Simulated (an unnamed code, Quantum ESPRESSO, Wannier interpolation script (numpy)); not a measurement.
# MnSb: anomalous Hall and Nernst conductivities from Wannier functions

Wanted: a Wannier model of MnSb with spin–orbit coupling, checked against the run, and its Hall response.

Program: the unnamed code. Level of theory: PBE, plane waves, spinors with spin–orbit coupling; Wannier interpolation. Results are calculated unless marked as measured.

Most raw output is cut from this account.

The database entry behind the starting cell differs from later determinations by our own check (a about 0.5 % long), so it need not match the best structure at ambient conditions.

### 1. Set-up

Symmetry: P6_3/mmc, No. 194, hexagonal system. The conventional cell has a = 4.150 Å, b = 4.150 Å, c = 5.780 Å, α = 90.00°, β = 90.00°, γ = 120.00°. Nearest to Mn lie 6 Sb at 2.80 Å and 2 Mn at 2.89 Å. Nearest to Sb lie 6 Mn at 2.80 Å. Farther neighbours are not listed.

The cell is taken from the Crystallography Open Database. 

### 2. The state with spin–orbit coupling

Without spin–orbit coupling the anomalous Hall conductivity of a collinear magnet vanishes, so the run uses two-component states. It also sets the energy scale for the windows of the Wannier step. With the coupling on, the direction of the moments lowers the symmetry and decides which components may be finite. A path through the zone is solved too, as a test for the model.

Starting order: parallel moments, majority spin along (1.00, 0.00, 0.00).

Input file input.yaml:

```yaml
crystal:
  lattice:
    - [4.15, 0.0, 0.0]
    - [-2.075, 3.5940054257, 0.0]
    - [0.0, 0.0, 5.78]
  atoms:
    - { symbol: Mn, position: [0.0, 0.0, 0.0], spin: 3.5, spin_axis: [1.0, 0.0, 0.0] }
    - { symbol: Mn, position: [0.0, 0.0, 0.5], spin: 3.5, spin_axis: [1.0, 0.0, 0.0] }
    - { symbol: Sb, position: [0.3333333333, 0.6666666667, 0.25] }
    - { symbol: Sb, position: [0.6666666667, 0.3333333333, 0.75] }
kpoints:
  mp_grid: { grid: [6, 6, 4] }
  band_path:
    path:
      - [0.0, 0.0, 0.0]
      - [0.5, 0.0, 0.0]
      - [0.3333333333, 0.3333333333, 0.0]
      - [0.0, 0.0, 0.0]
      - [0.0, 0.0, 0.5]
      - [0.5, 0.0, 0.5]
    npoints: 15
scf:
  occupations: { method: fermi_dirac, width: 0.05 }
  n_extra_bands: 30
  max_iter: 120
hamiltonian:
  xc: pbe
  pseudopotentials: { kind: nc_fr }
magnetization:
  noncollinear: true
  spin_orbit: true
basis:
  ecutwfc: 1040.0
output:
  write_bands: true
  eigenvalues: true
checkpoint:
  write: ck
```

Started as:

```bash
> dft run input.yaml --threads 8 --pin off --max-ram 16384MiB --backend cpu --events-out ev --progress --plain --runs-dir out
```

Wall time 2.8 min (8 threads of Arm Neoverse N1, shared host); peak memory 3.9 GiB.

Numbers from this step:

* Fermi energy: 12.40 eV
* magnetization: 6.815 μB

Spin moment about the atom, smooth weight 0.5 Å wide by atom:

```
atom  x (μB)  y (μB)  z (μB)  size
 Mn1    3.24    0.00    0.00  3.24
 Mn2    3.24    0.00    0.00  3.24
 Sb3   -0.08    0.00    0.00  0.08
 Sb4   -0.08    0.00    0.00  0.08
```

The run ends ferromagnetic, in the typed pattern.

The cutoff lies under the one recommended for these potentials, to save time; total energies need not be converged at it.

### 3. The Wannier set

The dense sums are done on a tight-binding model made from this coarse mesh. The frozen window covers the Fermi energy, where the model has to be best; the outer window reaches high to give the trial orbitals states to project on.

Trial orbitals: Mn 4s, Mn 4p, Mn 3d, Sb 5s and Sb 5p (52 spinor functions). The windows are counted from the Fermi energy of the run before: outer to 32.1 eV above it, frozen to 3.0 eV.

input.yaml, the sections that differ from step 2:

```yaml
kpoints:
  mp_grid: { grid: [6, 6, 4] }
checkpoint:
  read: ck
  post_process_only: true
output:
  wannier:
    kmesh: [4, 4, 3]
    projections:
      - { species: Mn, l: s, shell: 4 }
      - { species: Mn, l: p, shell: 4 }
      - { species: Mn, l: d, shell: 3 }
      - { species: Sb, l: s, shell: 5 }
      - { species: Sb, l: p, shell: 5 }
    seedname: w
    disentanglement:
      window: [0.71, 44.53]
      frozen_window: [0.71, 15.4]
      conv_tol: 1.0e-07
      mix: 0.5
    minimise: true
    conv_tol: 1.0e-05
    max_iter: 1500
    write_tb: true
    ahc: { kmesh: [12, 12, 9], sigma_tolerance_s_per_cm: 25.0 }
# crystal, scf, hamiltonian, magnetization, basis: as in step 2
```

It took 6.8 min on 8 threads; peak memory 5.1 GiB.

Numbers from this step:

```
gauge-invariant spread                         : 47.54 Å²
total spread                                   : 59.18 Å²
line searches of the spread                    : 37
subspace iterations                            : 130
mean miss of frozen states between mesh points : 0.01087 eV
```

w.ahc.toml

```text
mesh = [12, 12, 9]
sigma_tolerance_s_per_cm = 25.0
# the errors of sigma are of its sum over the zone: they say nothing of the Wannier model that is summed
dis_n_iter = 130
dis_converged = true
minimise_n_iter = 37
minimise_converged = true
minimise_end = "settled"
b_vectors_match_mmn = true
fermi_source = "both-meshes"

[[fermi]]
fermi_ev = 12.4097
sigma_source = "wannier-interpolation"
sigma_s_per_cm = [-144.3455, -3.8029, 27.0115]

[fermi.scan]
fermi_ev = 12.4097
bz_sum = "stratified"
sigma_s_per_cm = [-144.3455, -3.8029, 27.0115]
sigma_error_s_per_cm = [11.2868, 11.1966, 13.7651]
stratified_sigma_s_per_cm = [-144.3455, -3.8029, 27.0115]
stratified_standard_error_s_per_cm = [11.2868, 11.1966, 13.7651]
near_crossing_error_s_per_cm = 24.4735
filled_states_min_max = [19, 26]
cells_refined = 303

[fermi.scan.terms_ang2]
omega_bar = [-0.0053, -0.0001, -0.0001]
d_a = [0.0264, -0.0055, -0.0002]
d_d = [0.4900, 0.0191, -0.0952]
```

The run warns that some states missed the solver's threshold; the test on the path below shows whether that reached the model.

### 4. Interpolation on dense meshes

Now the model is summed over the zone. Several meshes show the convergence; the finer ones use the symmetry of the state to skip equivalent points.

A script picks the subspace from the projections, lowers the spread by a short descent, and takes spin and orbital operators from the orthonormalised projections. Pairs of states closer than 0.02 eV are damped in the spin and orbital sums (the key broadening serves the optics alone). Meshes are rounded to multiples of the Wannier mesh, and the results are averaged over the point group, which imposes its zeros and equalities. The tops of the windows are set anew from the energies on the Wannier mesh. The key l_leaves_out drops the listed p shells from the orbital operator. Vectors are given as (σ_yz, σ_zx, σ_xy). The axis is that of the majority spin, which the programs print as a positive magnetization (up less down electrons); the magnetic moment of electrons points against their spin, so papers that count along it give the other sign.

Input file berry.in:

```
seed = w
model = projections
fermi_energy = 12.40280
temperature = 300
threads = 8
electrons = 24
moments = 3.243 0.000 0.000  3.243 0.000 -0.000  -0.082 0.000 -0.000  -0.082 -0.000 0.000
meshes = 24 24 18  56 56 42  84 84 63
reduce_mesh = true
outer_window = 0.71 44.11
frozen_window = 0.71 15.40
subspace_iterations = 15
spread_steps = 150
start = atomic
l_leaves_out = 3 4  # p shells of the metals
broadening = 0.2
plane = -0.5 -0.0 -0.5  1 0 0  0 0 1
plane_points = 61
node_window = 0.2
node_mesh = 10
tight_binding_limit = true
bands_file = bands.tsv
path = 0 0 0  0.5 -0 0  0.33333333 0.33333333 0  0 0 0  0 0 0.5  0.5 -0 0.5
check_window = 1.5
```

Started as:

```bash
> python berry.py berry.in
```

The job ended after 5 min (8 threads; peak memory 0.86 GiB; 30 min of CPU time).

The model follows the run's bands within 1.5 eV of the Fermi energy to 16 meV r.m.s. and 108 meV at worst, inside the 50 and 400 meV that were set as limits.

Wannier model against the run's bands. The electronic bands at the labelled points (eV, zero at the Fermi level of the self-consistent run; # counts the bands kept):

```
          point    #16    #17    #18    #19    #20    #21    #22   #23
              Γ   0.09   0.09   0.16   0.17   0.40   0.40   0.72  0.72
0.47 of the way  -1.14  -0.86  -0.78  -0.66  -0.64   0.42   0.59  0.69
              M  -2.13  -2.03  -1.99  -1.97  -0.99  -0.98   0.60  0.63
0.47 of the way  -2.11  -2.01  -1.98  -1.83  -0.44  -0.34   0.36  0.70
              K  -2.08  -2.03  -1.95  -0.81  -0.81  -0.08  -0.04  0.01
0.47 of the way  -1.59  -1.57  -1.14  -0.94  -0.42   0.74   0.79  0.99
              Γ   0.09   0.09   0.16   0.17   0.40   0.40   0.72  0.72
0.53 of the way  -0.78  -0.71   0.26   0.26   0.74   0.79   1.03  1.03
              A  -1.57  -0.63  -0.62   0.63   0.63   0.63   0.63  0.84
0.53 of the way  -1.42  -1.19  -1.19   0.32   0.32   0.48   0.49  0.68
              L  -2.05  -1.56  -1.55   0.04   0.07   0.39   0.39  0.95
```

The same for DFT:

```
point    #16    #17    #18    #19    #20    #21   #22   #23
    Γ   0.09   0.09   0.16   0.17   0.40   0.40  0.72  0.72
    M  -2.13  -2.03  -1.99  -1.97  -0.99  -0.98  0.60  0.63
    K  -2.07  -2.02  -1.95  -0.79  -0.79  -0.08  0.04  0.04
    Γ   0.09   0.09   0.16   0.17   0.40   0.40  0.72  0.72
    A  -1.57  -0.64  -0.64   0.63   0.63   0.63  0.63  0.84
    L  -2.05  -1.55  -1.55   0.05   0.05   0.39  0.39  0.95
```

On the meshes from coarse to fine the Hall conductivity along the spin axis at 300 K reads -186, -193 and -159 S/cm. The last step changes it by about 21 %, so the sum is not converged.

On the meshes from coarse to fine the spin Hall component x:yz at 300 K reads 19, 15 and 16 (hbar/e) S/cm. The value is small, and the last step changes it by about 1.

T = 300 K, mesh [84, 84, 63]. The anomalous Hall conductivity, yz by shift of the Fermi energy, zero at the neutral filling:

```
shift of the Fermi energy (eV)  anomalous Hall conductivity, yz (S/cm)
                         -1.50                                    81.9
                         -1.40                                   -85.9
                         -1.30                                    -249
                         -1.20                                    -210
                         -1.10                                    -116
                         -1.00                                   -93.5
                         -0.90                                     5.1
                         -0.80                                     246
                         -0.65                                    -208
                         -0.55                                    -311
                         -0.45                                    -249
                         -0.35                                    -180
                         -0.25                                    -137
                         -0.15                                     6.3
                         -0.05                                   -82.2
                          0.00                                    -158
                          0.05                                    -203
                          0.15                                    -268
                          0.25                                    -268
                          0.35                                    -295
                          0.45                                    -146
                          0.55                                     369
                          0.65                                      48
                          0.80                                    -667
                          0.90                                   -1019
                          1.00                                    -816
                          1.10                                    -378
                          1.20                                    -350
                          1.30                                    -228
                          1.40                                    -275
                          1.50                                    -341
```

T = 300 K, mesh [84, 84, 63]. Table of spin Hall conductivity, x:yz by shift of the Fermi energy, zero at the neutral filling:

shift of the Fermi energy (eV), spin Hall conductivity, x:yz ((hbar/e) S/cm) and a bar from the least value:
```
    -1.50        140 ##############################
    -1.40         95 ###########################
    -1.35         78 #########################
    -1.25         92 ##########################
    -1.20         80 #########################
    -1.10         40 ######################
    -1.00         25 #####################
    -0.95         19 #####################
    -0.85         -9 ###################
    -0.75        -52 ###############
    -0.70        -53 ###############
    -0.60        -72 ##############
    -0.55        -96 ############
    -0.45        -63 ##############
    -0.35         -1 ###################
    -0.30         13 ####################
    -0.20         16 ####################
    -0.10         19 #####################
    -0.05         22 #####################
     0.00         16 #####################
     0.05         -5 ###################
     0.10        -38 ################
     0.20        -95 ############
     0.30       -101 ###########
     0.35        -98 ############
     0.45       -149 ########
     0.55       -231 #
     0.60       -154 #######
     0.70       -184 #####
     0.75       -250 
     0.85         87 ##########################
     0.95        -26 #################
     1.00         22 #####################
     1.10        119 ############################
     1.20         96 ###########################
     1.25         85 ##########################
     1.35         94 ##########################
     1.40        111 ############################
     1.50        123 #############################
```

Sign(Ω) log10(1 + |Ω|/Å²), Ω along x of the filled states over k along [1.0, 0.0, 0.0] and k along [0.0, 0.0, 1.0].

Ten even steps from '_' (-1.09) to '@' (1.64), each cell a mean:
```
--==================++++************++++==============--::--
::::::--++++==++==::--++************++--::==++==++==::::::::
::::::::==@@@@%%##..__--************--__..##@@%%@@++::::::::
::::::------==**##::__..++********++..__::##**======--::::::
==--============##++....++********++....++##================
================**@@----************::--@@%%================
==============++##%%**++************==**%%##++==============
==============++######**############**######++==============
==========++++++******####%%%%%%%%####******++++++==========
========++++++++++****##**++++++++**%%****++++++++++========
========++++++++++******==__....__==******++++++++++========
========++++++++++******==__....__==******++++++++++========
========++++++++++****%%**++====++**%%****++++++++++========
==========++++++******####%%%%%%%%####******++++++==========
==============++######**############**######++==============
==============++##%%**==************++**%%##++==============
================%%@@--::************----@@**================
================##++....++********++....++##============--==
::::::----====**##::__..++********++..__::##**==----::::::::
::::::::==%%%%@@##..__--************--__..##%%@@@@--::::::::
::::::::==++==++==::--++************++--::==++==++==::::::::
------==============++++************++++==============------
```
Columns: k along [1.0, 0.0, 0.0] from -0.5 to 0.5; rows upwards: k along [0.0, 0.0, 1.0] from -0.5 to 0.5.

Touching points found near the Fermi energy:

```
     k1       k2        k3  lower band of the model  E - EF (eV)  Chern number (0: line or unresolved)
 0.2085   0.3329    0.1158                       24       -0.168                                     0
 0.0132  -0.0198    0.0473                       20        0.012                                     0
 0.1188  -0.1919   -0.3038                       23        0.185                                     0
 0.2105   0.4543   -0.1114                       24       -0.167                                     0
-0.2073  -0.3315   -0.1189                       24       -0.169                                     0
-0.2093  -0.4568    0.1143                       24       -0.167                                     0
-0.3445  -0.3058    0.0028                       25       -0.089                                     0
 0.1215   -0.062   -0.1412                       23        0.125                                    -1
 0.3445   0.3058    0.0029                       25       -0.089                                     0
 0.2053   0.4653    0.1235                       24       -0.169                                     0
-0.1201  -0.0711    0.3017                       23        0.178                                     0
 0.2056   0.3293   -0.1228                       24        -0.17                                     0
-0.3949    -0.35  -3.00e-4                       25       -0.129                                    -1
-0.2726  -0.3641         0                       25        -0.11                                     0
 0.1217  -0.0617    0.1366                       23        0.121                                    -1
-0.1217   0.0618   -0.1366                       23        0.121                                     1
-0.1188   0.1917   -0.3039                       23        0.185                                     0
-0.1163   0.1913    0.3037                       23        0.192                                     0
-0.1215   0.0619    0.1412                       23        0.125                                     1
      0  -0.2158    0.2778                       23       -0.104                                     0
 0.1176   0.0729   -0.3016                       23        0.184                                     0
 0.1163  -0.1911    0.3038                       23        0.192                                     1
 0.3222   0.3411  -4.00e-4                       26       -0.014                                     0
```

### 5. A second gauge

The Hall conductivity doesn't hang on the choice of functions if both span the same states, so a second set is a check.

Input file berry.in:

```
seed = w
model = tb_file
fermi_energy = 12.40280
temperature = 300
threads = 8
electrons = 24
moments = 3.243 0.000 0.000  3.243 0.000 -0.000  -0.082 0.000 -0.000  -0.082 -0.000 0.000
meshes = 24 24 18  56 56 42
all_quantities = false
reduce_mesh = true
bands_file = bands.tsv
path = 0 0 0  0.5 -0 0  0.33333333 0.33333333 0  0 0 0  0 0 0.5  0.5 -0 0.5
check_window = 1.5
```

Started as:

```bash
> python berry.py berry.in
```

Wall time 29 s (8 threads); peak memory 0.39 GiB; 3.3 min of CPU time.

Read from the output:

- miss along the path near the Fermi energy, r.m.s.: 0.01344 eV
- total spread: 59.18 Å²

On the same mesh the Hall value goes from -193 to -126 S/cm, a change of 34 %, on a mesh that isn't converged, so noise and choice aren't told apart. The Nernst value goes from 1.7 to 0.70 A/(m K).

### 6. Summary of results

```
state                                                     : ferromagnetic
anomalous Hall conductivity at 300 K (yz, zx, xy)         : -159, 0, 0 S/cm
anomalous Nernst conductivity at 300 K                    : 0.85, 0, 0 A/(m K), in doubt
spin Hall conductivity x:yz (spin:current,field) at 300 K : 16 (hbar/e) S/cm
Wannier functions                                         : 52, miss along the path 16 meV r.m.s. near the Fermi energy
```

In words: At 300 K the intrinsic Hall conductivity along the spin axis is -159 S/cm (in doubt, see below). The spin Hall conductivity x:yz is 16 (hbar/e) S/cm (in doubt, see below). Two sets of Wannier functions give Hall values 34 % apart on the same mesh. In doubt: the Hall value (not converged in the mesh), the Nernst value (not converged in the mesh) and the spin Hall value (on the coarsest mesh the averaging over the point group removed a part that isn't small against it). A shift of the Fermi energy by ±0.1 eV moves the largest component between -237 and -9.9 S/cm, so doping, disorder or another functional can change it much. The curvature is concentrated in small spots (up to 668 Å² on the map), which is why the sums need dense meshes. The search found 6 touching points with a Chern number within 0.2 eV of the Fermi energy; their charges sum to +0. The program's own scan, at 0 K and at its own Fermi energy (+5 meV from the script's), gives (-144, -4, 27) S/cm (its stated error, up to 14, counts the sum alone), 29 S/cm from the script's 0 K value on the finest mesh. The script's fixed mesh converges poorly at 0 K, and the two use different Wannier functions. In the results only the spin Hall component with the spin along the moments is given; where spin–orbit splittings are small, it also hangs on the damping of close pairs (0.02 eV here). Only the intrinsic part is computed; wherever there are carriers, scattering adds side-jump and skew parts of either sign. The typed magnetic state was kept; it was not shown to be the lowest, and a real sample may order otherwise.

[Logs and program files are shortened in this print: banners, set-up blocks, solver, clock and traceback lines can be left out without a mark of their own.]

[Logs are printed without paths, hosts, clocks, repeated set-up lines and the standing remarks that a program may print on its own settings, such as how far it seeks lower states.]

[Hosts, paths, dates, database ids (printed as entryN), source tags and the programs' standing remarks are cut or masked in the printed files.]

[Where a cell is said to come from a database of computed structures, the database is the Materials Project.]

[Lattice constants of own cells that a recipe calls measured were typed without a cited source.]

[This study's Quantum ESPRESSO runs used version 7.5.]
